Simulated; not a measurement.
# NH4Br (P-43m): a band-gap study from PBE to G0W0 at the band limit

The study climbs from cheap functionals to G0W0 on NH4Br (P-43m) and then asks what each convergence step is worth.

Method: density functionals, hybrids, G0W0, plane waves, PAW.

## 1. The starting structure

It takes space group P-43m (No. 215, cubic). The conventional cell has a = 4.000 Å, b = 4.000 Å, c = 4.000 Å, α = 90.00°, β = 90.00°, γ = 90.00°. Nearest to H lie 1 N at 1.03 Å. Br has 4 H at 2.44 Å nearest. N has 4 H at 1.03 Å nearest. Farther neighbours and most contacts between anions are not listed.

The cell and positions come from the Crystallography Open Database and are kept as given unless a step says otherwise. The default PAW set here is soft_2. Its files were made with PBE.

## 2. PBE bands

The cheap functional maps the bands first; the places of the edges decide which points the dearer methods must see.

This step: DFT, PBE, plane waves, PAW.

Contents of input.yaml:

```yaml
crystal:
  lattice:
    - [4.0, 0.0, 0.0]
    - [0.0, 4.0, 0.0]
    - [0.0, 0.0, 4.0]
  atoms:
    - { symbol: H, position: [0.148, 0.148, 0.148] }
    - { symbol: H, position: [0.148, 0.852, 0.852] }
    - { symbol: H, position: [0.852, 0.852, 0.148] }
    - { symbol: H, position: [0.852, 0.148, 0.852] }
    - { symbol: Br, position: [0.5, 0.5, 0.5] }
    - { symbol: "N", position: [0.0, 0.0, 0.0] }
kpoints:
  mp_grid: { grid: [6, 6, 6] }
  band_path:
    path:
      - [[0.0, 0.0, 0.0], [0.0, 0.5, 0.0], [0.5, 0.5, 0.0], [0.0, 0.0, 0.0], [0.5, 0.5, 0.5], [0.0, 0.5, 0.0]]
      - [[0.5, 0.5, 0.5], [0.5, 0.5, 0.0]]
    npoints: 10
hamiltonian:
  xc: pbe
scf:
  occupations: { method: fermi_dirac, width: 0.02 }
  n_extra_bands: 6
output:
  forces: true
  stress: true
  eigenvalues: true
  write_density: true
  write_potential: true
  elf: true
  volumetric_format: npy
```

Launch:

```console
> dft run input.yaml --threads 3 --pin off --max-ram 64512MiB --backend cuda --events-out ev --progress --plain --runs-dir out --devices 1 --max-vram 24GiB  # rebuilt from the run's record
```

Numbers of over 12 decimals in the logs are rounded to 6 here.

What it wrote:

```text
scf.n_extra_bands = 6 over 8 filled bands (N_el = 16.0): the run solves 14 bands
GPUs: using 1 of 1 available (devices: 1).
Engine: dft, x86_64-unknown-linux-gnu
Pseudopotentials: kind: paw
Pseudopotential: H, paw, valence charge 1, recommended cutoff 420 eV (normal), H.paw
Pseudopotential: Br, paw, valence charge 7, recommended cutoff 420 eV (normal), Br.paw
Pseudopotential: N, paw, valence charge 5, recommended cutoff 420 eV (normal), N.paw
Functional definition: PBE
  parameter kappa = 0.804
  parameter beta = 0.066725
  exchange = pbe_x(kappa = kappa, mu = beta*pi^2/3)
  correlation = pbe_c(beta = beta)
device memory: the entry about to start is reckoned to put 0.7 GiB on a device that reports 71.9 GiB free (of which the cap on the GPU budget leaves the run 24.0 GiB)
GPU FFT provider: cuFFT
GPU libraries: cuBLAS 13.8.2, cuFFT 12.4.0, cuSOLVER 12.3.4
Crystal: 6 atoms, lattice volume = 64.000 Å³
Basis set: ecut = 420 eV, 1237 PW (Γ), exchange–correlation on 54×54×54 points (8 copies of the dense FFT grid, shifted against one another)
Bands: 14, of which v1, the nominal top of the filled ones, is band 8 counted from 1 (7 counted from 0)
Symmetry: 24 space group operations
Space group: P-43m (ITA 215), of the structure as read, at distance tolerance 4.0e-5 Å
k-points: 20 of 216 (time reversal used)
Non-local potential: H, projectors of the file, l = 0: 2, l = 1: 1
Non-local potential: Br, projectors of the file, l = 0: 2, l = 1: 2, l = 2: 2
Non-local potential: N, projectors of the file, l = 0: 2, l = 1: 2, l = 2: 1
PAW form: soft (Blöchl's): semilocal exchange-correlation on the pseudo side does not see the compensation charge
PAW one-centre angular grid: H, 110 points (default); XC on 64 Gauss nodes
PAW one-centre angular grid: Br, 110 points (default); XC on 64 Gauss nodes
PAW one-centre angular grid: N, 110 points (default); XC on 64 Gauss nodes
Initial density: superposition of atomic densities (neutral atoms: chi_scale 0, normalization atom), corrected by the library's trained network
Initial wavefunctions: pseudopotential atomic-orbital guess
GPU buffer pool allocated for 19683 grid points (all kernels)
GPU transforms: local potential and band sums: pruned to the plane-wave sphere, on 27×27×27
Functional: x = pbe(κ = 0.804, μ = 0.219515), c = pbe(β = 0.066725)
SCF iter   1: F=—  HF=-3233.834274 eV  |F-HF|=—  |Δ(HF+E_count)|=         —  Δρ=6.78e-4  dr2=1.85e-4  ethr=1.77e-3  ⟨swp⟩=6.3  Hψ=1861  notcnv=0
preconditioner: auto → none  [insulator: Δε(μ)=4.217 eV  Ē_g=15.586 eV  σ=0.020 eV  W_gap=1.00  n_scr=6 (ndim 8)  ℏωp=18.6 eV  f_vac=0.000  D(μ)=0.00/eV (n_scr^D=0)  ε∞_Penn≈2.4]
SCF iter   2: F=—  HF=-3233.832788 eV  |F-HF|=—  |Δ(HF+E_count)|=   1.49e-3  Δρ=2.99e-4  dr2=2.73e-5  ethr=1.16e-6  ⟨swp⟩=3.6  Hψ=818  notcnv=0  defer=20
SCF iter   3: F=—  HF=-3233.832005 eV  |F-HF|=—  |Δ(HF+E_count)|=   7.83e-4  Δρ=1.12e-4  dr2=6.14e-6  ethr=1.71e-7  ⟨swp⟩=2.0  Hψ=484  notcnv=0  defer=20
SCF iter   4: F=—  HF=-3233.832000 eV  |F-HF|=—  |Δ(HF+E_count)|=   5.37e-6  Δρ=4.63e-5  dr2=1.27e-6  ethr=3.84e-8  ⟨swp⟩=2.0  Hψ=404  notcnv=0  defer=20
iter 5 did not close the SCF: its close was put off for the readings that it lacked (scf_convergence_deferred on its scf_iter line)
SCF iter   5: F=-3233.832000 eV  HF=-3233.832000 eV  |F-HF|=3.00e-8  |Δ(HF+E_count)|=   6.39e-8  Δρ=1.01e-5  dr2=4.16e-8  ethr=7.96e-9  ⟨swp⟩=2.5  Hψ=428  notcnv=0  defer=20
SCF iter   6: F=-3233.832000 eV  HF=-3233.832000 eV  |F-HF|=9.60e-11  |Δ(HF+E_count)|=   4.02e-8  Δρ=1.99e-6  dr2=2.20e-9  ethr=2.60e-10  ⟨swp⟩=10.8  Hψ=1784  notcnv=0
SCF 1 converged in 6 iterations: F = -3233.832000 eV  dr2 = 2.20e-9
[...]
device memory: the entry about to start is reckoned to put 0.9 GiB on a device that reports 65.1 GiB free (of which the cap on the GPU budget leaves the run 24.0 GiB)
NSCF: frozen V_eff on 62 k-points, pencils in batches of 32, up to order 64
SCF converged after 6 iterations
Free energy (F): -3233.832000 eV
Harris-Foulkes:  -3233.832000 eV  (|F-HF|=9.60e-11)
Internal energy: -3233.832000 eV  (E = F + TS)
E sigma→0 (E₀):  -3233.832000 eV
Fermi energy:    3.298485 eV
--- Per-component energies (eV) ---
  E_band       = -94.685406
  E_kinetic    = 321.891458
  E_local      = -642.391730  (includes V_loc(G=0)·N_el)
  E_nonlocal   = 123.267393
  E_hartree    = 181.445511
  E_xc         = -360.075941
  E_vxc        = -225.654336  (∫ρ·V_xc dr)
  E_paw        = -2377.197613  (= ΣΔE_a)
  E_vpaw       = -34.683837  (= ΣTr[D̂ρ^β])
  E_aug_tail   = -0.004877  (compensation charges beyond the density's cutoff)
  E_ewald      = -480.766200
  E_smearing   = -0.000000  (= −TS)
  E_closure    = 0.000000  (closes the sum)
  Σ components = -3233.832000   (vs F -3233.832000, Δ=0.00e0)
--- Forces (eV/Å), atoms counted from 1 ---
  atom   1  H      0.34886430     0.34886430     0.34886430
  atom   2  H      0.34886430    -0.34886430    -0.34886430
  atom   3  H     -0.34886430    -0.34886430     0.34886430
  atom   4  H     -0.34886430     0.34886430    -0.34886430
  atom   5  Br     0.00000000    -0.00000000    -0.00000000
  atom   6  N     -0.00000000    -0.00000000     0.00000000
  max |Σ_I F_I| component: 5.52e-17 eV/Å
--- Stress (GPa, compression-positive) ---
        3.304111      -0.000000       0.000000
       -0.000000       3.304111      -0.000000
        0.000000      -0.000000       3.304111
  P = ⅓ Tr σ = 3.3041 GPa (33.041 kbar)
--- Band table (eV; the first three rows and the last of 20) ---
  k-point 0: bands = [... 4 lower, -6.5330, 1.0873, 1.0873, 1.0873, 5.3953, 8.1396, 8.1396, 10.9338, ... 2 higher]
  k-point 1: bands = [... 4 lower, -6.5142, 0.5236, 1.0580, 1.0580, 6.0492, 8.3925, 8.7633, 10.8188, ... 2 higher]
  k-point 2: bands = [... 4 lower, -6.4749, -0.3329, 0.9968, 0.9968, 7.3020, 9.1454, 9.6600, 10.6951, ... 2 higher]
  k-point 19: bands = [... 4 lower, -6.7485, -0.2666, -0.2666, -0.2666, 9.0486, 9.0486, 9.0486, 11.3784, ... 2 higher]
```

Wall time 8.2 s (1 × NVIDIA H100 80GB HBM3 (shared by 3 runs) with 3 threads of AMD EPYC 7R13 (Zen 3), shared host); peak memory 0.92 GiB; 2.8 s of CPU time.

The column dr2 measures how far the density is from self-consistency, as an energy; F and HF (Harris–Foulkes) agree once it is small.

Numbers from this step:

* pressure: 3.304 GPa
* filled bands: 8
* gap: 4.223 eV
* valence top at: M
* conduction bottom at: Γ
* least direct gap: 4.308 eV

The gap is indirect, with the least direct gap 0.08 eV higher.

Electronic bands along the path, in eV, zero at the top of the highest nominally filled band; v1 is the highest filled band, c1 the lowest empty one:

| point | v4 | v3 | v2 | v1 | c1 | c2 | c3 | c4 |
| --- | --- | --- | --- | --- | --- | --- | --- | --- |
| Γ | -7.71 | -0.09 | -0.09 | -0.09 | 4.22 | 6.97 | 6.97 | 9.76 |
| halfway | -7.67 | -1.11 | -0.14 | -0.14 | 5.48 | 7.54 | 8.16 | 9.57 |
| X | -7.63 | -1.86 | -0.21 | -0.21 | 7.07 | 8.18 | 8.99 | 9.52 |
| halfway | -7.57 | -1.48 | -0.68 | -0.10 | 6.72 | 6.94 | 8.68 | 8.83 |
| M | -7.53 | -1.06 | -1.06 | 0.00 | 5.66 | 6.58 | 8.07 | 8.07 |
| halfway | -7.60 | -1.13 | -0.65 | -0.12 | 6.03 | 7.73 | 8.79 | 9.03 |
| Γ | -7.71 | -0.09 | -0.09 | -0.09 | 4.22 | 6.97 | 6.97 | 9.76 |
| halfway | -7.71 | -0.91 | -0.77 | -0.77 | 6.85 | 8.06 | 8.37 | 8.37 |
| R | -7.92 | -1.44 | -1.44 | -1.44 | 7.88 | 7.88 | 7.88 | 10.21 |
| halfway | -7.78 | -1.35 | -0.89 | -0.59 | 6.67 | 7.69 | 8.17 | 8.76 |
| X | -7.63 | -1.86 | -0.21 | -0.21 | 7.07 | 8.18 | 8.99 | 9.52 |
| jump to R | -7.92 | -1.44 | -1.44 | -1.44 | 7.88 | 7.88 | 7.88 | 10.21 |
| halfway | -7.73 | -1.25 | -1.25 | -0.81 | 6.52 | 7.92 | 7.92 | 8.22 |
| M | -7.53 | -1.06 | -1.06 | 0.00 | 5.66 | 6.58 | 8.07 | 8.07 |

Electrostatic potential energy in the ac plane at fractional y = 0.148, with atoms of H within 0.2 Å of it. With pseudopotentials it is smooth inside the atoms' cores, unlike the true potential.

Values in eV, 14 rows by 14 columns, each cell a mean:
```
-16  -9   0   3   5   6   6   6   6   4   0 -13 -20 -18
 -5  -1   2   4   5   6   6   6   6   3  -4 -26 -31 -20
  1   3   4   5   6   6   6   6   6   4  -2 -21 -26 -13
  3   4   5   6   6   7   7   6   6   5   3  -2  -4   0
  5   5   6   6   7   7   7   6   6   6   5   4   3   4
  6   6   6   7   7   7   6   6   6   6   6   6   6   6
  6   6   6   6   7   6   6   6   6   6   6   6   6   6
  6   6   6   6   6   6   6   6   6   7   7   6   6   6
  5   5   4   5   6   6   6   6   7   7   7   6   6   6
  3   1  -1   1   4   6   6   7   7   7   6   6   5   5
 -1 -13 -20 -10   1   5   6   6   7   6   6   5   4   3
 -6 -24 -31 -20  -1   4   6   6   6   6   5   4   2   0
-15 -22 -24 -13   1   5   6   6   6   5   4   3  -1  -9
-22 -15  -6  -1   3   5   6   6   6   5   3   1  -5 -16
```
Columns run along a (4.0 Å; values clipped at the 3rd and 97th percentile), rows up along c (4.0 Å). Atoms in or near the plane, at fractional coordinates: H at (0.15, 0.15), H at (0.85, 0.85).

Valence density in the ac plane at fractional y = 0.148, with atoms of H within 0.2 Å of it. It is the smooth field of the valence electrons, not physical close to the nuclei.

Ten even steps from '_' (0.0 e/Å³) to '@' (1.8 e/Å³), each cell a mean:
```
##==::______________..==%%@@
==::..______________..++@@%%
::..________________..--++==
______________________......
____________________________
____________________________
____________________________
____________________________
____________________________
____..______________________
::----..____________________
==##%%--..______________..::
##@@##--______________..::==
%%##==::______________::==##
```
Columns run along a (4.0 Å), rows up along c (4.0 Å). Atoms in or near the plane, at fractional coordinates: H at (0.15, 0.15), H at (0.85, 0.85).

## 3. LDA

A second semilocal functional shows how much of the gap hangs on that choice alone.

This step: DFT, LDA, plane waves, PAW.

Contents of input.yaml:

```yaml
crystal:
  lattice:
    - [4.0, 0.0, 0.0]
    - [0.0, 4.0, 0.0]
    - [0.0, 0.0, 4.0]
  atoms:
    - { symbol: H, position: [0.148, 0.148, 0.148] }
    - { symbol: H, position: [0.148, 0.852, 0.852] }
    - { symbol: H, position: [0.852, 0.852, 0.148] }
    - { symbol: H, position: [0.852, 0.148, 0.852] }
    - { symbol: Br, position: [0.5, 0.5, 0.5] }
    - { symbol: "N", position: [0.0, 0.0, 0.0] }
kpoints:
  mp_grid: { grid: [6, 6, 6] }
  band_path:
    path: [[0.0, 0.0, 0.0], [0.0, 0.5, 0.0], [0.5, 0.5, 0.0], [0.5, 0.5, 0.5]]
    npoints: 1
hamiltonian:
  xc: lda
scf:
  occupations: { method: fixed }
  n_extra_bands: 6
output:
  forces: true
  stress: true
  eigenvalues: true
```

What it wrote:

```text
[...]
GPUs: using 1 of 1 available (devices: 1).
[...]
GPU FFT provider: cuFFT
GPU libraries: cuBLAS 13.8.2, cuFFT 12.4.0, cuSOLVER 12.3.4
Crystal: 6 atoms, lattice volume = 64.000 Å³
Basis set: ecut = 420 eV, 1237 PW (Γ)
Bands: 14, of which v1, the nominal top of the filled ones, is band 8 counted from 1 (7 counted from 0)
Symmetry: 24 space group operations
[...]
k-point 0: bands = [... 4 lower, -6.6057, 0.8100, 0.8100, 0.8100, 4.8309, 7.5269, 7.5269, 10.6446, ... 2 higher]
  k-point 1: bands = [... 4 lower, -6.5850, 0.2170, 0.7780, 0.7780, 5.5027, 7.7817, 8.1617, 10.5093, ... 2 higher]
  k-point 2: bands = [... 4 lower, -6.5417, -0.6654, 0.7111, 0.7111, 6.7539, 8.5437, 9.1131, 10.3614, ... 2 higher]
  k-point 19: bands = [... 4 lower, -6.8418, -0.5969, -0.5969, -0.5969, 8.5128, 8.5128, 8.5128, 10.9435, ... 2 higher]
[key lines of the parts left out:]
SCF converged after 7 iterations
Free energy (F): -3133.577497 eV
Fermi energy:    0.897852 eV
P = ⅓ Tr σ = 1.0981 GPa (10.981 kbar)
```

Wall time 2.8 s (1 × NVIDIA H100 80GB HBM3 (shared by 3 runs) with 3 threads); peak memory 0.87 GiB; 2.1 s of CPU time.

This step gave:

| Item | Value |
| --- | --- |
| pressure | 1.098 GPa |
| gap | 3.933 eV |
| valence top at | M |
| conduction bottom at | Γ |
| least direct gap | 4.021 eV |

The gap stands −0.29 eV against PBE.

## 4. PBE+SOC

Spin-orbit coupling can split or shift the edges; a non-collinear run measures by how much.

This step: DFT, PBE with spin-orbit coupling, plane waves, PAW.

Changes to input.yaml since step 3:

```diff
@@ -18,6 +18,9 @@
 hamiltonian:
-  xc: lda
+  xc: pbe
 scf:
   occupations: { method: fixed }
-  n_extra_bands: 6
+  n_extra_bands: 12
+magnetization:
+  noncollinear: true
+  spin_orbit: true
 output:
```

What it wrote:

```text
[...]
GPUs: using 1 of 1 available (devices: 1).
[...]
non-collinear run that drives no moment, with spin-orbit: no starting moment large enough to seed its density (crystal.atoms[].spin), no starting occupations that ask for one, no magnetisation constraint and no magnetic field, so the semilocal B_xc is pinned to zero
[...]
k-point 0: bands = [... 12 lower, 1.2470, 1.2470, 1.2470, 1.2470, 5.3955, 5.3955, 8.1391, 8.1391, ... 8 higher]
  k-point 1: bands = [... 12 lower, 0.9872, 0.9872, 1.2171, 1.2171, 6.0497, 6.0497, 8.3920, 8.3920, ... 8 higher]
  k-point 2: bands = [... 12 lower, 0.8595, 0.8595, 1.1548, 1.1548, 7.3022, 7.3022, 9.1449, 9.1449, ... 8 higher]
  k-point 19: bands = [... 12 lower, -0.1430, -0.1430, -0.1430, -0.1430, 9.0423, 9.0423, 9.0511, 9.0511, ... 8 higher]
[key lines of the parts left out:]
SCF converged after 8 iterations
Magnetization: |M| = 0.0000 μB,  M = (+0.0000, +0.0000, +0.0000) μB
Free energy (F): -3234.190736 eV
Fermi energy:    1.246969 eV
P = ⅓ Tr σ = 3.3140 GPa (33.140 kbar)
```

It took 6.3 s on 1 × NVIDIA H100 80GB HBM3 (shared by 3 runs) with 3 threads; peak memory 0.95 GiB; 10 s of CPU time.

This step gave:

```yaml
pressure: 3.314 GPa
gap: 4.149 eV
valence_top_at: Γ
conduction_bottom_at: Γ
least_direct_gap: 4.149 eV
```

The gap stands −0.07 eV against PBE, and the valence top moves to Γ.

## 5. r2SCAN

The meta-GGA depends on the orbitals through the kinetic-energy density, which usually opens the gap somewhat.

This step: DFT, r2SCAN, plane waves, PAW.

Changes to input.yaml since step 4:

```diff
@@ -18,9 +18,6 @@
 hamiltonian:
-  xc: pbe
+  xc: r2scan
 scf:
   occupations: { method: fixed }
-  n_extra_bands: 12
-magnetization:
-  noncollinear: true
-  spin_orbit: true
+  n_extra_bands: 6
 output:
@@ -29 +26,5 @@
   eigenvalues: true
+  write_density: true
+  write_potential: true
+  elf: true
+  volumetric_format: npy
```

What it wrote:

```text
[...]
GPUs: using 1 of 1 available (devices: 1).
[...]
GPU FFT provider: cuFFT
GPU libraries: cuBLAS 13.8.2, cuFFT 12.4.0, cuSOLVER 12.3.4
Crystal: 6 atoms, lattice volume = 64.000 Å³
Basis set: ecut = 500 eV, 1647 PW (Γ), exchange–correlation on 120×120×120 points (64 copies of the dense FFT grid, shifted against one another)
[...]
k-point 0: bands = [... 4 lower, -7.0967, 0.7026, 0.7026, 0.7026, 5.6096, 8.2896, 8.2896, 11.3176, ... 2 higher]
  k-point 1: bands = [... 4 lower, -7.0770, 0.1449, 0.6733, 0.6733, 6.2676, 8.5508, 8.9344, 11.1961, ... 2 higher]
  k-point 2: bands = [... 4 lower, -7.0370, -0.7239, 0.6123, 0.6123, 7.5605, 9.3298, 9.9002, 11.0662, ... 2 higher]
  k-point 19: bands = [... 4 lower, -7.3123, -0.6661, -0.6661, -0.6661, 9.2884, 9.2884, 9.2884, 11.7758, ... 2 higher]
[key lines of the parts left out:]
SCF converged after 6 iterations
Free energy (F): -3244.910454 eV
Fermi energy:    0.785305 eV
P = ⅓ Tr σ = 1.2388 GPa (12.388 kbar)
```

It took 7.8 s on 1 × NVIDIA H100 80GB HBM3 (shared by 3 runs) with 3 threads; peak memory 1 GiB; 7.4 s of CPU time.

Numbers from this step:

```yaml
pressure: 1.239 GPa
gap: 4.824 eV
valence_top_at: M
conduction_bottom_at: Γ
least_direct_gap: 4.907 eV
```

The gap stands +0.60 eV against PBE.

## 6. HSE06

HSE06 mixes in a quarter of exact exchange at short range. Exchange couples all pairs of k points, which makes a full band path dear, so levels are read on the mesh and at chosen points.

This step: DFT, HSE06, plane waves, PAW.

Changes to input.yaml since step 5:

```diff
@@ -13,3 +13,3 @@
 kpoints:
-  mp_grid: { grid: [6, 6, 6] }
+  mp_grid: { grid: [4, 4, 4] }
   band_path:
@@ -18,3 +18,3 @@
 hamiltonian:
-  xc: r2scan
+  xc: hse06
 scf:
```

What it wrote:

```text
[...]
--- Band table (eV; the first three rows and the last of 10) ---
  k-point 0: bands = [... 4 lower, -7.9980, 0.2621, 0.2621, 0.2621, 5.8073, 8.4553, 8.4553, 11.7320, ... 2 higher]
  k-point 1: bands = [... 4 lower, -7.9565, -0.8050, 0.2026, 0.2026, 7.0983, 9.0445, 9.7475, 11.5071, ... 2 higher]
  k-point 2: bands = [... 4 lower, -7.9133, -1.6263, 0.1400, 0.1400, 8.7348, 9.9595, 10.5582, 11.1160, ... 2 higher]
  k-point 9: bands = [... 4 lower, -8.2162, -1.1844, -1.1844, -1.1844, 9.5408, 9.5408, 9.5408, 12.0716, ... 2 higher]
[key lines of the parts left out:]
Free energy (F): -3235.855588 eV
Fermi energy:    0.355104 eV
P = ⅓ Tr σ = 1.6312 GPa (16.312 kbar)
```

Run time: 21 s. Hardware: 1 × NVIDIA H100 80GB HBM3 (shared by 3 runs) with 3 threads; peak memory 1.5 GiB; 25 s of CPU time.

Numbers from this step:

- gap: 5.452 eV
- valence top at: M
- conduction bottom at: Γ
- least direct gap: 5.545 eV

The gap stands +1.23 eV against PBE.

## 7. PBE0

PBE0 keeps its quarter of exact exchange at all distances, which suits crystals with ε∞ near 4 best.

This step: DFT, PBE0, plane waves, PAW.

Changes to input.yaml since step 6:

```diff
@@ -18,3 +18,3 @@
 hamiltonian:
-  xc: hse06
+  xc: pbe0
 scf:
@@ -26,5 +26 @@
   eigenvalues: true
-  write_density: true
-  write_potential: true
-  elf: true
-  volumetric_format: npy
```

What it wrote:

```text
[...]
GPUs: using 1 of 1 available (devices: 1).
[...]
GPU FFT provider: cuFFT
GPU libraries: cuBLAS 13.8.2, cuFFT 12.4.0, cuSOLVER 12.3.4
Crystal: 6 atoms, lattice volume = 64.000 Å³
Basis set: ecut = 420 eV, 1237 PW (Γ), exchange–correlation on 54×54×54 points (8 copies of the dense FFT grid, shifted against one another)
[...]
--- Band table (eV; the first three rows and the last of 10) ---
  k-point 0: bands = [... 4 lower, -8.4153, -0.1245, -0.1245, -0.1245, 6.1314, 8.7950, 8.7950, 12.1186, ... 2 higher]
  k-point 1: bands = [... 4 lower, -8.3734, -1.2124, -0.1865, -0.1865, 7.4371, 9.3864, 10.1005, 11.8905, ... 2 higher]
  k-point 2: bands = [... 4 lower, -8.3298, -2.0506, -0.2515, -0.2515, 9.0769, 10.3346, 10.9053, 11.4646, ... 2 higher]
  k-point 9: bands = [... 4 lower, -8.6368, -1.5989, -1.5989, -1.5989, 9.8964, 9.8964, 9.8964, 12.4526, ... 2 higher]
[key lines of the parts left out:]
Free energy (F): -3235.855801 eV
Fermi energy:    -0.029729 eV
P = ⅓ Tr σ = 1.5617 GPa (15.617 kbar)
```

Run time: 12 s. Hardware: 1 × NVIDIA H100 80GB HBM3 (shared by 3 runs) with 3 threads; peak memory 1.5 GiB; 14 s of CPU time.

Numbers from this step:

```
gap                  : 6.161 eV
valence top at       : M
conduction bottom at : Γ
least direct gap     : 6.256 eV
```

The gap stands +1.94 eV against PBE.

(Continued in part 2 of 3.)

[Paths, hosts, dates, memory and timing lines, banners, echoed tables and standing remarks are left out of the program output.]

[Logs are printed without paths, hosts, clocks, repeated set-up lines and the standing remarks that a program may print on its own settings, such as how far it seeks lower states.]

[Runs of the session that timed out or met a known fault of the program may be left out.]

[Cells called generated may have been cut or substituted from an entry of the Crystallography Open Database or the Materials Project.]

[Hosts, paths, dates, database ids (printed as entryN), source tags and the programs' standing remarks are cut or masked in the printed files.]
